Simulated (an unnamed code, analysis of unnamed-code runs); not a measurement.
# Na2MoO4 (Fd-3m):Na_i (8-fold void), thermodynamic levels from a 56-atom cell

Wanted: the transition levels of a self-interstitial in Na2MoO4 (Fd-3m), from a cell of 56 host atoms with 1 Na put in.

Program: the unnamed code. Level of theory: place-levels on PBEsol runs: charge-transition levels and formation energies with image-charge correction and potential alignment at the atomic sites; PAW set soft_1. Results are calculated unless marked as measured.

## (1) The starting structure

The cell holds 57 atoms: 17 Na, 8 Mo and 32 O. Its edges and angles: a = 9.086 Å, b = 9.086 Å, c = 9.086 Å, α = 90.0°, β = 90.0°, γ = 90.0°. It derives from Na2MoO4 (space group Fd-3m). Nearest the centre at fractional (0.000, 1.000, 0.000): Na57 at 0.00 Å, Na15 at 1.97 Å, Na12 at 1.97 Å, Na6 at 1.97 Å, Na1 at 1.97 Å, O28 at 2.16 Å, O41 at 2.16 Å, O55 at 2.16 Å.

The host's dielectric constants go in as inputs: 2.94 for the electrons alone, 6.43 with the ions, from a response run on this crystal (DFPT, PBEsol) at that run's own cell.

The cell's shortest repeat is 9.1 Å.

## (2) Charge states

A transition level is the Fermi level at which two charge states cost the same, so each charge needs its own total energy, at its own relaxed structure.

Random displacements of about 0.05 Å break the site symmetry at the start, so that the relaxation can reach a distorted minimum if there is one. Forces are taken at the zone centre alone. The cell holds 1 electron more than the neutral one, with a uniform background that keeps it neutral on the whole.

The sampling was tested on the host first: at the k-points planned (1x1x1 Gamma-centred) its energy lies 0.003 eV an atom from the dense-mesh value, under the bound of 0.02 eV set for this test; that bounds the host's error, not the defect's.

One of the inputs; charge, spin and start change from state to state.

File qm1.relax_smeared/input.yaml:

```yaml
crystal:
  lattice:
    - [9.08595436, 0.0, 0.0]
    - [0.0, 9.08595436, 0.0]
    - [0.0, 0.0, 9.08595436]
  atoms:
    - { symbol: Na, position: [0.125, 0.125, 0.125] }
    - { symbol: Na, position: [0.125, 0.625, 0.625] }
    - { symbol: Na, position: [0.625, 0.125, 0.625] }
    - { symbol: Na, position: [0.625, 0.625, 0.125] }
    - { symbol: Na, position: [0.125, 0.375, 0.375] }
    - { symbol: Na, position: [0.125, 0.875, 0.875] }
    - { symbol: Na, position: [0.625, 0.375, 0.875] }
    - { symbol: Na, position: [0.625, 0.875, 0.375] }
    - { symbol: Na, position: [0.375, 0.375, 0.125] }
    - { symbol: Na, position: [0.375, 0.875, 0.625] }
    - { symbol: Na, position: [0.875, 0.375, 0.625] }
    - { symbol: Na, position: [0.875, 0.875, 0.125] }
    - { symbol: Na, position: [0.375, 0.125, 0.375] }
    - { symbol: Na, position: [0.375, 0.625, 0.875] }
    - { symbol: Na, position: [0.875, 0.125, 0.875] }
    - { symbol: Na, position: [0.875, 0.625, 0.375] }
    - { symbol: Mo, position: [0.0, 0.0, 0.5] }
    - { symbol: Mo, position: [0.0, 0.5, 0.0] }
    - { symbol: Mo, position: [0.5, 0.0, 0.0] }
    - { symbol: Mo, position: [0.5, 0.5, 0.5] }
    - { symbol: Mo, position: [0.25, 0.25, 0.75] }
    - { symbol: Mo, position: [0.25, 0.75, 0.25] }
    - { symbol: Mo, position: [0.75, 0.25, 0.25] }
    - { symbol: Mo, position: [0.75, 0.75, 0.75] }
    - { symbol: O, position: [0.36275191, 0.36275191, 0.86275191] }
    - { symbol: O, position: [0.36275191, 0.86275191, 0.36275191] }
    - { symbol: O, position: [0.86275191, 0.36275191, 0.36275191] }
    - { symbol: O, position: [0.86275191, 0.86275191, 0.86275191] }
    - { symbol: O, position: [0.38724809, 0.11275191, 0.11275191] }
    - { symbol: O, position: [0.38724809, 0.61275191, 0.61275191] }
    - { symbol: O, position: [0.88724809, 0.11275191, 0.61275191] }
    - { symbol: O, position: [0.88724809, 0.61275191, 0.11275191] }
    - { symbol: O, position: [0.11275191, 0.11275191, 0.38724809] }
    - { symbol: O, position: [0.11275191, 0.61275191, 0.88724809] }
    - { symbol: O, position: [0.61275191, 0.11275191, 0.88724809] }
    - { symbol: O, position: [0.61275191, 0.61275191, 0.38724809] }
    - { symbol: O, position: [0.11275191, 0.38724809, 0.11275191] }
    - { symbol: O, position: [0.11275191, 0.88724809, 0.61275191] }
    - { symbol: O, position: [0.61275191, 0.38724809, 0.61275191] }
    - { symbol: O, position: [0.61275191, 0.88724809, 0.11275191] }
    - { symbol: O, position: [0.13724809, 0.13724809, 0.86275191] }
    - { symbol: O, position: [0.13724809, 0.63724809, 0.36275191] }
    - { symbol: O, position: [0.63724809, 0.13724809, 0.36275191] }
    - { symbol: O, position: [0.63724809, 0.63724809, 0.86275191] }
    - { symbol: O, position: [0.13724809, 0.36275191, 0.63724809] }
    - { symbol: O, position: [0.13724809, 0.86275191, 0.13724809] }
    - { symbol: O, position: [0.63724809, 0.36275191, 0.13724809] }
    - { symbol: O, position: [0.63724809, 0.86275191, 0.63724809] }
    - { symbol: O, position: [0.38724809, 0.38724809, 0.38724809] }
    - { symbol: O, position: [0.38724809, 0.88724809, 0.88724809] }
    - { symbol: O, position: [0.88724809, 0.38724809, 0.88724809] }
    - { symbol: O, position: [0.88724809, 0.88724809, 0.38724809] }
    - { symbol: O, position: [0.36275191, 0.13724809, 0.63724809] }
    - { symbol: O, position: [0.36275191, 0.63724809, 0.13724809] }
    - { symbol: O, position: [0.86275191, 0.13724809, 0.13724809] }
    - { symbol: O, position: [0.86275191, 0.63724809, 0.63724809] }
  supercell: [1, 1, 1]
  defects: [{ interstitial: { symbol: Na, position: [0.0, 1.0, 0.0] } }]
total_charge: -1
basis:
  ecutwfc: 420
  xc_grid: 2
hamiltonian:
  xc: pbesol
  pseudopotentials: { kind: paw, paw: { folder: soft_1 }, xc_functional: pbe }
kpoints:
  mp_grid: { grid: [1, 1, 1] }
scf:
  occupations: { method: fermi_dirac, width: 0.01 }
  max_iter: 100
output:
  forces: true
  charged_corrections: { epsilon: 2.94, static_epsilon: 6.43 }
relax:
  f_tol: 0.01
  max_steps: 80
  random_displacement: { amplitude: 0.05, seed: 6311 }
checkpoint:
  write: "../qm1.relax_smeared.run"
  compress: false
  write_wavefunctions: true
  write_every: 100000
```

Run with:

```bash
> dft run input.yaml --threads 4 --pin off --max-ram 7536MiB --backend cpu --events-out ev --progress --plain --runs-dir out
```

The run of this state that the levels use, under PBEsol:

File qm1.point/input.yaml:

```yaml
crystal:
  checkpoint: "../qm1.relax_smeared.run"
  host: checkpoint
total_charge: -1
basis:
  ecutwfc: 420
  xc_grid: 2
hamiltonian:
  xc: pbesol
  pseudopotentials: { kind: paw, paw: { folder: soft_1 }, xc_functional: pbe }
kpoints:
  mp_grid: { grid: [1, 1, 1] }
scf:
  occupations: { method: fermi_dirac, width: 0.01 }
  max_iter: 100
output:
  forces: true
  eigenvalues: true
  charged_corrections:
    epsilon: 2.94
    static_epsilon: 6.43
    defect_position: [0.0, 1.0, 0.0]
  eigenstates: { localisation: true }
  populations: true
  band_densities: [{ bands: [v1, v1] }, { bands: [c1, c1] }]
  write_density: true
  write_potential: true
  volumetric_format: npy
  elf: true
checkpoint:
  read: "../qm1.relax_smeared.run"
  write: "../qm1.point.run"
  compress: false
  write_wavefunctions: false
  write_every: 100000
```

Relaxations under PBEsol at the zone centre alone; times on 4 threads of Arm Neoverse N1, shared host:

```csv
charge,moment (μB),occupations,outcome,steps,largest displacement against the far atoms (Å),time
−1,0,fermi-dirac,converged,6,0.37,82 s
0,1,fermi-dirac,converged,5,0.38,2.5 min
−1,2,fermi-dirac,converged,6,0.37,3.3 min
```

Single points under PBEsol at the zone centre alone; times on 4 threads of Arm Neoverse N1, shared host:

```
charge  moment (μB)  occupations    outcome   time
    −1            0  fermi-dirac  converged  7.3 s
     0            1  fermi-dirac  converged   24 s
    −1            2  fermi-dirac  converged   27 s
```

Distances (Å) from Na57 to the nearest atoms after relaxation with PBEsol:

| charge | moment (μB) | 1. | 2. | 3. | 4. | 5. | 6. |
| --- | --- | --- | --- | --- | --- | --- | --- |
| −1 | 0 | O 2.13 | O 2.13 | O 2.13 | O 2.13 | Na 2.34 | Na 2.34 |
| −1 | 2 | O 2.13 | O 2.13 | O 2.13 | O 2.13 | Na 2.34 | Na 2.34 |
| 0 | 1 | O 2.13 | O 2.13 | O 2.13 | O 2.13 | Na 2.34 | Na 2.34 |

## (3) Placing the levels, PBEsol

A charged cell interacts with its images and the background, and its potential has another zero than the host's. place-levels removes the first by a point-charge model, screened by the static dielectric constant since the ions have relaxed around the charge, and the second by comparing potentials at atoms far from the defect.

The host is a run of the defect-free crystal in the same cutoffs, grids and k-points, so that basis and sampling errors cancel in part in the differences. Its band edges come from a run of the primitive cell that searches the zone for them. Chemical potentials are energies per atom of Na (bcc), run with the same functional and cutoff.

File levels.point.yaml:

```yaml
host:
  run: host.point.run
  levels_from: { run: edges.point.run }
states: [qm1.point.run, q0_M1.point.run, qm1_M2.point.run]
geometry_from:
  qm1.point.run: qm1.relax_smeared.run
  q0_M1.point.run: q0_M1.relax_smeared.run
  qm1_M2.point.run: qm1_M2.relax_smeared.run
  host.point.run: host.relax.run
chemical_potentials:
  Na:
    energy: -1475.868459
    dataset: <sha256 of the dataset>
epsilon: 2.94
static_epsilon: 6.43
vertical:
  - { from: qm1.point.run, to: qm1.point_neutral.run }
  - { from: qm1_M2.point.run, to: qm1_M2.point_neutral.run }
```

Run with:

```bash
> dft place-levels levels.point.yaml -- --threads 4 --pin off --max-ram 7536MiB
```

Numbers of over 12 decimals in the logs are rounded to 6 here.

The log of the run:

```text
[... repeated set-up lines and file paths are left out, and long positions are rounded to six places ...]
(0/-1) 4.465 eV above the valence edge (+4.604 eV without the band-filling correction), in the conduction band
formation energy of charge 0: +2.983 eV with the Fermi level at the valence edge
formation energy of charge -1: +7.448 eV with the Fermi level at the valence edge
vertical -1 to 0: no energy, since no alignment is typed
  the change from vertical[0].from (qm1.point.run) to vertical[0].to (qm1.point_neutral.run): by its potential at epsilon 2.94 it is spread over the cell along a vector, with an rms radius of about 7.6 Å (4.4 4.4 4.4 Å across the planes of the cell's [...]
vertical -1 to 0: no energy, since no alignment is typed
  the change from vertical[1].from (qm1_M2.point.run) to vertical[1].to (qm1_M2.point_neutral.run): by its potential at epsilon 2.94 it stands at 1.000 0.001 0.001, with an rms radius of about 7.1 Å (4.1 4.1 4.1 Å across the planes of the cell's vectors); [...]
  edges by pbesol of host.levels_from (edges.point.run), its mesh sampled to repeats of 32.12 Å (the valence edge -0.006 eV and the conduction edge -0.022 eV from those of the host's own run), gap 4.450 eV; the host is sampled to repeats of 9.09 Å
  the defect's cells are sampled to repeats of 9.09 Å, like sampling
  charge 0: +0.000 eV for its dipole among its images, +0.000 omitted
  states[1] (q0_M1.point.run): levels filled in part (TS 0.016 eV): its energy is of no whole electron's
  charge -1: -82239.8944 eV with its correction of -0.058 eV, at epsilon 6.43, aligned at sites: +0.4076 eV, mean over 32 atomic sites at or beyond 4.54 Å from the defect at [0.0000, 1.0000, 0.0000], with +0.000000 for the charge's moments and without [...]
  states[2] (qm1_M2.point.run): levels filled in part (TS 0.021 eV): its energy is of no whole electron's
  charge -1: states[0] (qm1.point.run) stands 0.071 eV higher, with a moment of 0.00 μB against 2.00
  states[0] (qm1.point.run): levels filled in part (TS 0.035 eV): its energy is of no whole electron's
  of states[1] (q0_M1.point.run): its only k-point is the zone centre, where a defect's energies can be off by tenths of an eV or more: see "From the zone centre to a mesh" in the quickstart; stability_check_not_made
  of states[2] (qm1_M2.point.run): it parts from the run at its places by a charge that spreads by about 4.1 Å along one vector (1.6 Å or more is wide), by its potential at epsilon 2.94, taken for that of held ions (one typed too small widens it), where the [...]
  of states[0] (qm1.point.run): it parts from the run at its places by a charge that spreads by about 4.4 Å along one vector (1.6 Å or more is wide), by its potential at epsilon 2.94, taken for that of held ions (one typed too small widens it), where the cell [...]
  vertical[0].from (qm1.point.run): levels filled in part (TS 0.035 eV): its energy is of no whole electron's
  of vertical[0].from (qm1.point.run): its only k-point is the zone centre, where a defect's energies can be off by tenths of an eV or more: see "From the zone centre to a mesh" in the quickstart; [...]
  vertical[0].to (qm1.point_neutral.run): levels filled in part (TS 0.017 eV): its energy is of no whole electron's
  of vertical[0].to (qm1.point_neutral.run): its only k-point is the zone centre, where a defect's energies can be off by tenths of an eV or more: see "From the zone centre to a mesh" in the quickstart; [...]
  vertical[1].from (qm1_M2.point.run): levels filled in part (TS 0.021 eV): its energy is of no whole electron's
  of vertical[1].from (qm1_M2.point.run): its only k-point is the zone centre, where a defect's energies can be off by tenths of an eV or more: see "From the zone centre to a mesh" in the quickstart; stability_check_not_made; [...]
  vertical[1].to (qm1_M2.point_neutral.run): levels filled in part (TS 0.018 eV): its energy is of no whole electron's
  of vertical[1].to (qm1_M2.point_neutral.run): its only k-point is the zone centre, where a defect's energies can be off by tenths of an eV or more: see "From the zone centre to a mesh" in the quickstart; stability_check_not_made
```

It took 0.54 s on 4 threads of Arm Neoverse N1, shared host.

Levels between the charges placed, in eV above the valence top:

```
        gap (eV)  (0/−1)
PBEsol      4.45    4.46
```

Corrections by state:

| charge | moment (μB) | image terms and alignment (eV) | band filling (eV) | ε used | over the lowest of its charge, as the program ranks them, band filling apart (eV) |
| --- | --- | --- | --- | --- | --- |
| 0 | 1.0 | 0.000 | - | - | 0.000 |
| −1 | 2.0 | -0.058 | -0.139 | 6.43 | 0.000 |
| −1 | 0.0 | -0.062 | - | 6.43 | 0.071 |

The charged structures listed were also run neutral, and place-levels reads from each pair, by the potential or the spins, how wide the charge is by which they differ; that can be the carrier of either run.

| charge | rms radius (Å) | spread where it is widest against the cell (Å) | wide from (Å) | reading |
| --- | --- | --- | --- | --- |
| −1 | 7.1 | 4.08 | 1.57 | wide |

The neutral runs of these pairs need not share the spin of the lowest neutral state, and very wide values only mean spread over the cell.

From the program's caveats on the states, each cut to its opening words:

- charge 0 (1 μB), −1 (2 μB), −1: its only k-point is the zone centre, where a defect's energies can be off by tenths of an eV or more
- charge 0 (1 μB), −1 (2 μB): flagged: stability check not made
- charge −1 (2 μB): it parts from the run at its places by a charge that spreads by about 4.1 Å along one vector (1.6 Å or more is wide), by its potential at epsilon 2.94, taken [...]
- charge −1 (2 μB): a band-filling correction moves a carrier to the host's band edge, which changes its energy by -0.139 eV
- charge −1: it parts from the run at its places by a charge that spreads by about 4.4 Å along one vector (1.6 Å or more is wide), by its potential at epsilon 2.94, taken [...]
- charge −1: its displacements don't fall off away from the defect: farther atoms stand 0.011 Å off the host's places

Formation energies (eV), elemental references (Δμ(Na) = 0.00 eV):

```csv
charge,Fermi level at the valence top,at the conduction bottom
0,2.98,2.98
−1,7.45,3.00
```

## (4) A changed set-up

In this try the input is made faulty on purpose, to show what that does.

Another version of the file is tried.

levels.try0.yaml is levels.point.yaml with these lines changed:

```diff
+defect_position:
+  qm1.point.run: [0.5, 0.5, 0.5]
+  qm1_M2.point.run: [0.25, 0.25, 0.25]
```

Run with:

```bash
> dft place-levels levels.try0.yaml -- --threads 4 --pin off --max-ram 7536MiB
```

The log of the run:

```text
Error: states: the alignment at the far atoms does not stand for every charged run (states[0] (qm1.point.run): no potential alignment: what the cell's atoms and the host's sites leave over but for strayed atoms and the sites that these left (strays included: [...]
```

Run time: 0.51 s. Hardware: 4 threads of Arm Neoverse N1, shared host.

The change: the charge placed away from the defect.

The command refused this file.

## (5) What a wrong or other choice does

The levels are placed again with one choice changed, to see how much they rest on it.

levels.try1.yaml is levels.point.yaml with these lines changed:

```diff
-epsilon: 2.94
-static_epsilon: 6.43
+epsilon: 500.0
+static_epsilon: 500.0
```

Run with:

```bash
> dft place-levels levels.try1.yaml -- --threads 4 --pin off --max-ram 7536MiB
```

The log of the run:

```text
(0/-1) 4.375 eV above the valence edge, 0.075 eV under the conduction edge
formation energy of charge 0: +2.983 eV with the Fermi level at the valence edge
formation energy of charge -1: +7.358 eV with the Fermi level at the valence edge
vertical -1 to 0: no energy, since no alignment is typed
vertical -1 to 0: no energy, since no alignment is typed
[...]
[... the lines on each state left out ...]
```

The job ended after 0.53 s (4 threads of Arm Neoverse N1, shared host).

The change: a very large dielectric constant, which removes the point-charge term and changes the alignment.

Levels in eV above the valence top; the changed ones are not the defect's:

```
           gap (eV)  (0/−1)
  changed      4.45    4.37
as set up      4.45    4.46
```

The largest shift is 0.09 eV, band-filling terms included.

## (6) Results

```
gap of the host                                                             : 4.45 eV (PBEsol)
level (0/minus 1)                                                           : 4.46 eV above the valence top, past the conduction bottom (4.60 eV above the valence top without the band-filling term)
lowest of the charges placed, just above the valence top (0.02 eV)          : 0
lowest of the charges placed, just below the conduction bottom (0.02 eV)    : 0
lowest formation energy at mid-gap of the charges run, elemental references : 2.98 eV
```

Of the charges placed (−1 and 0), 0 is the lowest from 0.02 eV above the valence top to 0.02 eV below the conduction bottom, a gap of 4.45 eV. Charges above 0 were not placed, so these runs say nothing of levels that involve them. States placed: 0 at 1 μB; −1 at 2 μB and 0 μB. Other spin states or structures, where not listed, weren't placed. The program finds carriers beyond a band edge of the host and adds a band-filling term at charge −1 (-0.14 eV); steps to such a charge show no bound level, and a defect level inside a band would be read the same way. Limits: sampling at the zone centre alone can move energies of charged and open-shell states by tenths of an eV or more in cells of this size; PBEsol makes the gap too small and tends to spread out bound carriers; where a gas molecule sets a chemical potential or the host's formation energy, its binding is uncorrected.

[Logs are printed without paths, hosts, clocks, repeated set-up lines and the standing remarks that a program may print on its own settings, such as how far it seeks lower states.]

[Hosts, paths, dates, database ids (printed as entryN), source tags and the programs' standing remarks are cut or masked in the printed files.]

[Where a table of states has a column of steps, it counts the stored structures, which are thinned; the runs took as many ionic steps or more.]

[A defect's name tells the site on which it was built; relaxed atoms can leave that site.]

[For some hosts the program warned that the k-mesh of the response run may be too coarse for force constants and the static dielectric constant; such warnings are not shown here.]
